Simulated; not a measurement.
# V_Na (−1) in a 40-atom cell of NaGaSi2O6 (C2/c)

Aim: the structure, spin and electronic states of V_Na in NaGaSi2O6 (C2/c) with charge −1. The model is a cell of 40 host atoms with 1 Na taken out.

Program: an electronic-structure code. Level of theory: plane-wave PAW DFT, PBEsol; relaxation and single points of a defect supercell at fixed charge in a uniform background. Results are calculated unless marked as measured.

## Step 1: Starting point

The cell holds 39 atoms: 3 Na, 4 Ga, 8 Si and 24 O. Cell: a = 6.483 Å, b = 6.483 Å, c = 10.578 Å, α = 103.0°, β = 103.0°, γ = 84.5°. It derives from NaGaSi2O6 (space group C2/c). Nearest the centre at fractional (0.300, 0.700, 0.625): O36 at 2.38 Å, O37 at 2.38 Å, O14 at 2.40 Å, O32 at 2.40 Å, O31 at 2.43 Å, O30 at 2.43 Å, O29 at 2.78 Å, O9 at 2.78 Å. The cell carries charge −1.

Known beforehand: the electronic dielectric constant, (3.09, 3.09, 3.12), and the static one, principal values (7.90, 7.97, 8.48), computed on the host (DFPT, PBEsol).

The cell's shortest repeat is 6.5 Å.

## Step 2: Relaxation, PBEsol

The atoms start from small random displacements, which break the site symmetry. Forces are taken at the zone centre alone. The cell holds 1 electron more than the neutral one, with a uniform background that keeps it neutral on the whole.

qm1.relax/input.yaml reads:

```yaml
crystal:
  lattice:
    - [4.79943929, -4.35896813, 0.00807315]
    - [4.79943929, 4.35896813, 0.00807315]
    - [-3.23626607, 0.0, 10.07128262]
  atoms:
    - { symbol: Na, position: [0.30018337, 0.69981663, 0.125] }
    - { symbol: Na, position: [0.69981663, 0.30018337, 0.375] }
    - { symbol: Ga, position: [0.90211284, 0.09788716, 0.125] }
    - { symbol: Ga, position: [0.09788716, 0.90211284, 0.375] }
    - { symbol: Si, position: [0.19917918, 0.38228882, 0.3652136] }
    - { symbol: Si, position: [0.80082082, 0.61771118, 0.1347864] }
    - { symbol: Si, position: [0.61771118, 0.80082082, 0.3847864] }
    - { symbol: Si, position: [0.38228882, 0.19917918, 0.1152136] }
    - { symbol: O, position: [0.63681277, 0.6568296, 0.49683284] }
    - { symbol: O, position: [0.3431704, 0.36318723, 0.25316716] }
    - { symbol: O, position: [0.36318723, 0.3431704, 0.00316716] }
    - { symbol: O, position: [0.6568296, 0.63681277, 0.24683284] }
    - { symbol: O, position: [0.38170265, 0.90166666, 0.34878119] }
    - { symbol: O, position: [0.09833334, 0.61829735, 0.40121881] }
    - { symbol: O, position: [0.61829735, 0.09833334, 0.15121881] }
    - { symbol: O, position: [0.90166666, 0.38170265, 0.09878119] }
    - { symbol: O, position: [0.96745061, 0.81010231, 0.18320698] }
    - { symbol: O, position: [0.18989769, 0.03254939, 0.06679302] }
    - { symbol: O, position: [0.03254939, 0.18989769, 0.31679302] }
    - { symbol: O, position: [0.81010231, 0.96745061, 0.43320698] }
    - { symbol: Na, position: [0.69981663, 0.30018337, 0.875] }
    - { symbol: Ga, position: [0.90211284, 0.09788716, 0.625] }
    - { symbol: Ga, position: [0.09788716, 0.90211284, 0.875] }
    - { symbol: Si, position: [0.19917918, 0.38228882, 0.8652136] }
    - { symbol: Si, position: [0.80082082, 0.61771118, 0.6347864] }
    - { symbol: Si, position: [0.61771118, 0.80082082, 0.8847864] }
    - { symbol: Si, position: [0.38228882, 0.19917918, 0.6152136] }
    - { symbol: O, position: [0.63681277, 0.6568296, 0.99683284] }
    - { symbol: O, position: [0.3431704, 0.36318723, 0.75316716] }
    - { symbol: O, position: [0.36318723, 0.3431704, 0.50316716] }
    - { symbol: O, position: [0.6568296, 0.63681277, 0.74683284] }
    - { symbol: O, position: [0.38170265, 0.90166666, 0.84878119] }
    - { symbol: O, position: [0.09833334, 0.61829735, 0.90121881] }
    - { symbol: O, position: [0.61829735, 0.09833334, 0.65121881] }
    - { symbol: O, position: [0.90166666, 0.38170265, 0.59878119] }
    - { symbol: O, position: [0.96745061, 0.81010231, 0.68320698] }
    - { symbol: O, position: [0.18989769, 0.03254939, 0.56679302] }
    - { symbol: O, position: [0.03254939, 0.18989769, 0.81679302] }
    - { symbol: O, position: [0.81010231, 0.96745061, 0.93320698] }
  host:
    repeats: [1, 1, 2]
    atoms:
      - { symbol: Na, position: [0.30018337, 0.69981663, 0.25] }
      - { symbol: Na, position: [0.69981663, 0.30018337, 0.75] }
      # ... 18 more atoms of the perfect host
total_charge: -1
basis:
  ecutwfc: 420
  xc_grid: 2
hamiltonian:
  xc: pbesol
  pseudopotentials: { kind: paw, paw: { folder: soft_1 }, xc_functional: pbe }
kpoints:
  mp_grid: { grid: [1, 1, 1] }
scf:
  occupations: { method: fixed }
  max_iter: 60
output:
  forces: true
  charged_corrections:
    epsilon: [3.09, 3.09, 3.12]
    static_epsilon: [[8.29, 0.0, -0.27], [0.0, 7.97, 0.0], [-0.27, 0.0, 8.09]]
    defect_position: [0.300183, 0.699817, 0.625]
relax:
  f_tol: 0.02
  max_steps: 80
  random_displacement: { seed: 9089 }
checkpoint:
  write: "../qm1.relax.run"
  compress: false
  write_wavefunctions: true
  write_every: 100000
```

Started as:

```console
$ dft run input.yaml --threads 4 --pin off --max-ram 15073MiB --backend cpu --events-out ev --progress --plain --runs-dir out
```

Numbers of over 12 decimals in the logs are rounded to 6 here.

Output:

```text
[... repeated set-up lines and file paths are left out, and long positions are rounded to six places ...]
Engine: dft, aarch64-unknown-linux-gnu
Pseudopotentials: kind: paw
Pseudopotential: Na, paw, valence charge 9, recommended cutoff 420 eV (normal), soft_1/Na.paw
Pseudopotential: Ga, paw, valence charge 13, recommended cutoff 420 eV (normal), soft_1/Ga.paw
Pseudopotential: Si, paw, valence charge 4, recommended cutoff 420 eV (normal), soft_1/Si.paw
Pseudopotential: O, paw, valence charge 6, recommended cutoff 420 eV (normal), soft_1/O.paw
Functional definition: PBEsol
  exchange = pbesol_x
  correlation = pbesol_c
Crystal: 39 atoms, lattice volume = 421.622 Å³
Basis set: ecut = 420 eV, 8229 PW (Γ), exchange–correlation on 90×90×144 points (8 copies of the dense FFT grid, shifted against one another)
Bands: 167, of which v1, the nominal top of the filled ones, is band 128 counted from 1 (127 counted from 0)
Symmetry: 1 space group operations
k-points: 1
Non-local potential: Na, projectors of the file, l = 0: 3, l = 1: 2, l = 2: 1
Non-local potential: Ga, projectors of the file, l = 0: 2, l = 1: 2, l = 2: 3, l = 3: 1
Non-local potential: Si, projectors of the file, l = 0: 2, l = 1: 2, l = 2: 1
Non-local potential: O, projectors of the file, l = 0: 2, l = 1: 2, l = 2: 1
PAW form: soft (Blöchl's): semilocal exchange-correlation on the pseudo side does not see the compensation charge
PAW frozen core: Na, regenerated for the run's functional, and the local potential with it (the file was generated under x = pbe(κ = 0.804, μ = 0.219515), c = pbe(β = 0.066725))
PAW frozen core: Ga, regenerated for the run's functional, and the local potential with it (the file was generated under x = pbe(κ = 0.804, μ = 0.219515), c = pbe(β = 0.066725))
PAW frozen core: Si, regenerated for the run's functional, and the local potential with it (the file was generated under x = pbe(κ = 0.804, μ = 0.219515), c = pbe(β = 0.066725))
PAW frozen core: O, regenerated for the run's functional, and the local potential with it (the file was generated under x = pbe(κ = 0.804, μ = 0.219515), c = pbe(β = 0.066725))
PAW one-centre angular grid: Na, 110 points (default); XC on 64 Gauss nodes
PAW one-centre angular grid: Ga, 590 points (default); XC on 64 Gauss nodes
PAW one-centre angular grid: Si, 110 points (default); XC on 64 Gauss nodes
PAW one-centre angular grid: O, 110 points (default); XC on 64 Gauss nodes
Initial density: superposition of atomic densities (chi_scale 0.1, normalization cell, long waves kept (reshape's long-wave potential 0.61 eV rms))
Initial wavefunctions: pseudopotential atomic-orbital guess
Functional: x = pbesol(κ = 0.804, μ = 0.123457), c = pbesol(β = 0.046)
SCF iter   1: F=—  HF=-37872.146502 eV  |F-HF|=—  |Δ(HF+E_count)|=         —  Δρ=1.10e-1  dr2=4.02e1  ethr=3.10e-3  ⟨swp⟩=5.0  Hψ=543  notcnv=0  defer=36
preconditioner: auto → Resta (q_TF=auto, 2.511 Å⁻¹)  ε∞=3.2  [insulator: Δε(μ)=3.595 eV  Ē_g=19.390 eV  n_scr=124 (ndim 8)  ℏωp=28.6 eV  f_vac=0.014  ε∞_Penn≈3.2]
SCF iter   2: F=—  HF=-37861.062923 eV  |F-HF|=—  |Δ(HF+E_count)|=    1.11e1  Δρ=4.70e-2  dr2=6.37e0  ethr=3.10e-3  ⟨swp⟩=3.0  Hψ=312  notcnv=0  defer=36
SCF iter   3: F=—  HF=-37859.109240 eV  |F-HF|=—  |Δ(HF+E_count)|=    1.95e0  Δρ=1.65e-2  dr2=1.10e0  ethr=2.49e-3  ⟨swp⟩=2.0  Hψ=262  notcnv=0  defer=36
SCF iter   4: F=—  HF=-37858.844966 eV  |F-HF|=—  |Δ(HF+E_count)|=   2.64e-1  Δρ=4.33e-3  dr2=6.71e-2  ethr=4.30e-4  ⟨swp⟩=2.0  Hψ=270  notcnv=0  defer=37
SCF iter   5: F=—  HF=-37858.860101 eV  |F-HF|=—  |Δ(HF+E_count)|=   1.51e-2  Δρ=2.72e-3  dr2=2.48e-2  ethr=2.62e-5  ⟨swp⟩=3.0  Hψ=261  notcnv=0  defer=37
SCF iter   6: F=—  HF=-37858.857389 eV  |F-HF|=—  |Δ(HF+E_count)|=   2.71e-3  Δρ=8.46e-4  dr2=2.47e-3  ethr=9.69e-6  ⟨swp⟩=2.0  Hψ=242  notcnv=0  defer=37
SCF iter   7: F=—  HF=-37858.857558 eV  |F-HF|=—  |Δ(HF+E_count)|=   1.70e-4  Δρ=1.88e-4  dr2=1.44e-4  ethr=9.67e-7  ⟨swp⟩=2.0  Hψ=229  notcnv=0  defer=37
SCF iter   8: F=—  HF=-37858.857794 eV  |F-HF|=—  |Δ(HF+E_count)|=   2.35e-4  Δρ=1.64e-4  dr2=8.36e-5  ethr=5.62e-8  ⟨swp⟩=2.0  Hψ=249  notcnv=0  defer=37
SCF iter   9: F=-37858.857806 eV  HF=-37858.857801 eV  |F-HF|=4.40e-6  |Δ(HF+E_count)|=   7.66e-6  Δρ=3.42e-5  dr2=5.33e-6  ethr=3.91e-9  ⟨swp⟩=3.0  Hψ=673  notcnv=0
SCF 1 converged in 9 iterations: F = -37858.857806 eV  dr2 = 5.33e-6
  greatest PAW one-centre occupation: 0.999 electrons in one spin orbital (limit 2), on the Na atom at site 20 (counted from 0), in its partial waves of l = 0
relax step   1: F+E_penalty+E_count = -37858.85780580 eV  Δ(F+E_penalty+E_count) = +0.000e0 eV  max|allowed force component| = 6.050e0 eV/Å  Δτ_max = 0.0000 Å  (9 SCF iters, dr2 threshold 1.00e-5 eV, accepted)
[... the SCF cycles and remarks between the steps are left out from here to the last step ...]
relax step   2: F+E_penalty+E_count = -37860.65642512 eV  Δ(F+E_penalty+E_count) = -1.799e0 eV  max|allowed force component| = 3.596e0 eV/Å  Δτ_max = 0.0733 Å  (6 SCF iters, dr2 threshold 1.00e-4 eV, accepted)
relax step   3: F+E_penalty+E_count = -37861.56654480 eV  Δ(F+E_penalty+E_count) = -9.101e-1 eV  max|allowed force component| = 6.469e-1 eV/Å  Δτ_max = 0.1532 Å  (7 SCF iters, dr2 threshold 1.00e-4 eV, accepted)
relax step   4: F+E_penalty+E_count = -37861.68273748 eV  Δ(F+E_penalty+E_count) = -1.162e-1 eV  max|allowed force component| = 3.435e-1 eV/Å  Δτ_max = 0.0827 Å  (6 SCF iters, dr2 threshold 2.62e-5 eV, accepted)
relax step   5: F+E_penalty+E_count = -37861.69497277 eV  Δ(F+E_penalty+E_count) = -1.224e-2 eV  max|allowed force component| = 3.602e-2 eV/Å  Δτ_max = 0.0412 Å  (6 SCF iters, dr2 threshold 7.38e-6 eV, accepted)
SCF iter   1: F=—  HF=-37861.695993 eV  |F-HF|=—  |Δ(HF+E_count)|=         —  Δρ=8.64e-4  dr2=1.40e-3  ethr=8.39e-6  ⟨swp⟩=5.0  Hψ=337  notcnv=0  defer=37
SCF iter   2: F=—  HF=-37861.695651 eV  |F-HF|=—  |Δ(HF+E_count)|=   3.43e-4  Δρ=4.39e-4  dr2=3.99e-4  ethr=5.47e-7  ⟨swp⟩=2.0  Hψ=188  notcnv=0  defer=37
SCF iter   3: F=—  HF=-37861.695539 eV  |F-HF|=—  |Δ(HF+E_count)|=   1.11e-4  Δρ=1.07e-4  dr2=3.69e-5  ethr=1.56e-7  ⟨swp⟩=2.0  Hψ=254  notcnv=0  defer=35
SCF iter   4: F=—  HF=-37861.695828 eV  |F-HF|=—  |Δ(HF+E_count)|=   2.88e-4  Δρ=3.66e-5  dr2=4.42e-6  ethr=1.44e-8  ⟨swp⟩=2.0  Hψ=247  notcnv=0  defer=35
SCF iter   5: F=—  HF=-37861.695827 eV  |F-HF|=—  |Δ(HF+E_count)|=   2.15e-7  Δρ=1.02e-5  dr2=4.32e-7  ethr=1.73e-9  ⟨swp⟩=2.0  Hψ=228  notcnv=0  defer=35
SCF iter   6: F=-37861.695827 eV  HF=-37861.695827 eV  |F-HF|=4.03e-8  |Δ(HF+E_count)|=   1.73e-8  Δρ=4.88e-6  dr2=8.39e-8  ethr=3.91e-11  ⟨swp⟩=5.0  Hψ=596  notcnv=0
SCF 6 converged in 6 iterations: F = -37861.695827 eV  dr2 = 8.39e-8
relax step   6: F+E_penalty+E_count = -37861.69582726 eV  Δ(F+E_penalty+E_count) = -8.545e-4 eV  max|allowed force component| = 8.072e-3 eV/Å  Δτ_max = 0.0088 Å  (6 SCF iters, accepted)
NSCF: frozen V_eff on 1 k-points
the band table was solved once a step of the walk had ended and its energy, with any forces and stress, was formed, with the checks that follow a solve (892 applications of the Hamiltonian). They found nothing against the state; [...]
SCF converged after 6 iterations
Free energy (F): -37861.695827 eV
Harris-Foulkes:  -37861.695827 eV  (|F-HF|=4.03e-8)
Internal energy: -37861.695827 eV  (E = F + TS)
E sigma→0 (E₀):  -37861.695827 eV
Fermi energy:    5.275933 eV
--- Per-component energies (eV) ---
  E_band       = -1079.861244
  E_kinetic    = 5258.522765
  E_local      = -20569.764003  (includes V_loc(G=0)·N_el)
  E_nonlocal   = 1944.873903
  E_hartree    = 9160.614699
  E_xc         = -2522.678170
  E_vxc        = -2951.152233  (∫ρ·V_xc dr)
  E_paw        = -16476.675051  (= ΣΔE_a)
  E_vpaw       = -3083.591322  (= ΣTr[D̂ρ^β])
  E_aug_tail   = 0.018799  (compensation charges beyond the density's cutoff)
  E_ewald      = -14661.324162
  E_core_change = 4.715393  (= ΣΔE_core)
  E_smearing   = -0.000000  (= −TS)
  E_closure    = 0.000000  (closes the sum)
  E_deformation_potential = -14.881357  (in the stress; not in F)
  Σ components = -37861.695827   (vs F -37861.695827, Δ=0.00e0)
--- Forces (eV/Å), atoms counted from 1 ---
  atom   1  Na    -0.00002413     0.00205048    -0.00079204
  atom   2  Na    -0.00155249    -0.00107941    -0.00094693
  atom   3  Ga    -0.00115575     0.00807692     0.00037296
  atom   4  Ga     0.00187605     0.00042006    -0.00550292
  atom   5  Si     0.00500874    -0.00499742     0.00385756
  atom   6  Si    -0.00709579    -0.00244670     0.00272655
  atom   7  Si     0.00558965     0.00063355     0.00221457
  atom   8  Si     0.00478451    -0.00109935    -0.00401385
  atom   9  O     -0.00055593    -0.00099259     0.00009384
  atom  10  O     -0.00115249     0.00089233     0.00237406
  atom  11  O     -0.00183452    -0.00160821    -0.00111575
  atom  12  O      0.00306439    -0.00194909     0.00188060
  atom  13  O     -0.00369944     0.00646820    -0.00007733
  atom  14  O     -0.00154870     0.00057569    -0.00395303
  atom  15  O      0.00254694    -0.00301432     0.00149320
  atom  16  O     -0.00099870    -0.00068869    -0.00082155
  atom  17  O      0.00307519    -0.00408199     0.00065659
  atom  18  O     -0.00224098    -0.00321909    -0.00030866
  atom  19  O     -0.00279870     0.00216630     0.00211191
  atom  20  O      0.00140877    -0.00173325     0.00445460
  atom  21  Na     0.00141530    -0.00181165     0.00106187
  atom  22  Ga    -0.00013570     0.00054238     0.00038826
  atom  23  Ga    -0.00280738     0.00174849     0.00628646
  atom  24  Si    -0.00571724    -0.00011849     0.00008917
  atom  25  Si     0.00327700    -0.00052462     0.00398198
  atom  26  Si    -0.00139966    -0.00483483    -0.00414246
  atom  27  Si    -0.00380929     0.00040505    -0.00440333
  atom  28  O     -0.00034297     0.00018541    -0.00374009
  atom  29  O      0.00037309    -0.00216365    -0.00030046
  atom  30  O     -0.00094152     0.00183872    -0.00007921
  atom  31  O      0.00020211     0.00288922     0.00090512
  atom  32  O      0.00213445     0.00220441     0.00322200
  atom  33  O      0.00248709     0.00529391     0.00047316
  atom  34  O     -0.00309539     0.00105045     0.00363016
  atom  35  O      0.00315803     0.00147159    -0.00369677
  atom  36  O     -0.00424181    -0.00139741    -0.00248299
  atom  37  O      0.00618810    -0.00169479     0.00129873
  atom  38  O     -0.00143504    -0.00204821    -0.00446034
  atom  39  O      0.00206134     0.00276305    -0.00271933
  max |Σ_I F_I| component: 1.72e-4 eV/Å
--- Charged-cell corrections in eV (Makov–Payne, q = -1.000 e, ε = [[8.290, 0.000, -0.270], [0.000, 7.970, 0.000], [-0.270, 0.000, 8.090]]) ---
  F (periodic)     = -37861.695827  (uncorrected; the corrections below are reported, never added to it)
  E_corr1          = +0.311193  (monopole, q²α_M/2ε̄L, of the cell on which ε is isotropic)
  F Makov-Payne    = -37861.384635  (F + E_corr1; no measured alignment; for a localised charge, not one spread in a band: unchecked)
  no potential alignment in this run, which stands beside a crystal: run the host's input off dft write-host-input, and read the two finished runs by dft place-levels (neither reads a slab, a wire or a sheet, whose cell leaves a vacuum)
--- Band table (eV) ---
  k-point 0: bands = ["-43.1819", "-43.1143", "-43.1140", "-15.3251", [... 159 left out ...] "16.7516", "16.8436", "16.9273", "16.9425"]
--- Relaxed structure (6 steps of the walk, 6 accepted, 0 SCFs on fresh bases) ---
  F+E_penalty+E_count = -37861.69582726 eV   max|allowed force component| = 8.072e-3 eV/Å
  atoms:
    - { symbol: Na, position: [0.300572, 0.701143, 0.124341] }
    - { symbol: Na, position: [0.701249, 0.301375, 0.376478] }
    - { symbol: Ga, position: [0.904613, 0.097111, 0.124315] }
    - { symbol: Ga, position: [0.101221, 0.898231, 0.378768] }
    - { symbol: Si, position: [0.199216, 0.383821, 0.364703] }
    - { symbol: Si, position: [0.802176, 0.618865, 0.135342] }
    - { symbol: Si, position: [0.619151, 0.799650, 0.385680] }
    - { symbol: Si, position: [0.382846, 0.199567, 0.113323] }
    - { symbol: O, position: [0.644385, 0.654270, 0.495835] }
    - { symbol: O, position: [0.341380, 0.363670, 0.250408] }
    - { symbol: O, position: [0.363118, 0.345738, 0.002604] }
    - { symbol: O, position: [0.655954, 0.638541, 0.246030] }
    - { symbol: O, position: [0.381576, 0.895386, 0.348362] }
    - { symbol: O, position: [0.086949, 0.614194, 0.391202] }
    - { symbol: O, position: [0.620154, 0.103398, 0.151702] }
    - { symbol: O, position: [0.898355, 0.381553, 0.096941] }
    - { symbol: O, position: [0.967994, 0.811830, 0.183354] }
    - { symbol: O, position: [0.189905, 0.033705, 0.065308] }
    - { symbol: O, position: [0.035039, 0.187920, 0.314590] }
    - { symbol: O, position: [0.809736, 0.967892, 0.431696] }
    - { symbol: Na, position: [0.700291, 0.300475, 0.872168] }
    - { symbol: Ga, position: [0.904931, 0.096757, 0.624322] }
    - { symbol: Ga, position: [0.103505, 0.900485, 0.869880] }
    - { symbol: Si, position: [0.202012, 0.382573, 0.862957] }
    - { symbol: Si, position: [0.800167, 0.619254, 0.636521] }
    - { symbol: Si, position: [0.617905, 0.802447, 0.883953] }
    - { symbol: Si, position: [0.382428, 0.201552, 0.612131] }
    - { symbol: O, position: [0.638061, 0.660345, 0.998271] }
    - { symbol: O, position: [0.347400, 0.357356, 0.752809] }
    - { symbol: O, position: [0.367482, 0.338561, 0.497553] }
    - { symbol: O, position: [0.663182, 0.634169, 0.751107] }
    - { symbol: O, position: [0.387529, 0.914688, 0.857438] }
    - { symbol: O, position: [0.106303, 0.620154, 0.900291] }
    - { symbol: O, position: [0.619394, 0.102067, 0.647763] }
    - { symbol: O, position: [0.899667, 0.382292, 0.600886] }
    - { symbol: O, position: [0.960941, 0.816737, 0.684825] }
    - { symbol: O, position: [0.184963, 0.040743, 0.563838] }
    - { symbol: O, position: [0.033794, 0.191967, 0.816947] }
    - { symbol: O, position: [0.813796, 0.966651, 0.934060] }
```

Wall time 11 s (4 threads of Arm Neoverse V1, shared host); peak memory 0.58 GiB.

The steps of the relaxation:

```
step  energy less that of the first step (eV)  largest force component (eV/Å)
   1                                   0.0000                          6.0502
   2                                  -1.7986                          3.5965
   3                                  -2.7087                          0.6469
   4                                  -2.8249                          0.3435
   5                                  -2.8372                          0.0360
   6                                  -2.8380                          0.0081
```

The atoms that moved most (Å, from the sites as typed, ahead of the random displacement, the mean shift of all atoms taken out):

```
atom      dx      dy      dz  length
 O14  -0.052   0.033  -0.094   0.113
 O32   0.052   0.033   0.094   0.112
 O36  -0.015   0.059   0.023   0.065
 O37   0.015   0.059  -0.023   0.065
 O31  -0.006  -0.038   0.050   0.063
 O30   0.006  -0.037  -0.050   0.063
Ga23   0.025  -0.030  -0.045   0.060
 Ga4  -0.025  -0.030   0.045   0.059
```

The relaxed structure:

```xyz
39
Lattice="4.7994 -4.3590 0.0081 4.7994 4.3590 0.0081 -3.2363 0.0000 10.0713" Properties=species:S:1:pos:R:3 pbc="T T T"
Na    4.4053    1.7461    1.2604
Na    3.5937   -1.7430    3.7997
Ga    4.4054   -3.5199    1.2601
Ga    3.5710    3.4741    3.8228
Si    1.6180    0.8047    3.6777
Si    6.3822   -0.7990    1.3745
Si    5.5613    0.7868    3.8957
Si    2.4285   -0.7989    1.1460
O     4.6282    0.0431    5.0042
O     2.5735    0.0972    2.5276
O     3.3937   -0.0758    0.0320
O     5.4166   -0.0759    2.4883
O     5.0013    2.2397    3.5188
O     2.0991    2.2982    3.9456
O     2.9817   -2.2525    1.5337
O     5.8291   -2.2527    0.9867
O     7.9488   -0.6807    1.8610
O     0.8619   -0.6809    0.6595
O     0.0520    0.6664    3.1701
O     7.1345    0.6894    4.3621
Na    1.9805   -1.7428    8.7919
Ga    2.7871   -3.5228    6.2958
Ga    2.0034    3.4740    8.7689
Si    0.0129    0.7871    8.6958
Si    4.7525   -0.7886    6.4220
Si    3.9562    0.8044    8.9140
Si    0.8218   -0.7884    6.1697
O     3.0009    0.0971   10.0643
O     0.9461    0.0434    7.5874
O     1.7784   -0.1261    5.0167
O     3.7958   -0.1265    7.5751
O     3.4750    2.2979    8.6460
O     0.5730    2.2399    9.0729
O     1.3663   -2.2550    6.5296
O     4.2081   -2.2552    6.0620
O     6.3156   -0.6286    6.9114
O    -0.7415   -0.6287    5.6804
O    -1.5603    0.6895    8.2295
O     5.5223    0.6663    9.4216
```

The largest force component ends at 0.0081 eV/Å, within the tolerance of 0.02 eV/Å. The energy fell by 2.84 eV, counted from the randomly displaced start.

Neighbours of the ideal centre at the end:

```
atom  distance (Å)
 O36         2.430
 O37         2.444
 O30         2.478
 O31         2.480
 O32         2.508
 O14         2.515
 O29         2.808
  O9         2.828
```

(Continued in part 2 of 2.)

[Logs are printed without paths, hosts, clocks, repeated set-up lines and the standing remarks that a program may print on its own settings, such as how far it seeks lower states.]

[Hosts, paths, dates, database ids (printed as entryN), source tags and the programs' standing remarks are cut or masked in the printed files.]

[A defect's name tells the site on which it was built; relaxed atoms can leave that site.]

[For some hosts the program warned that the k-mesh of the response run may be too coarse for force constants and the static dielectric constant; such warnings are not shown here.]
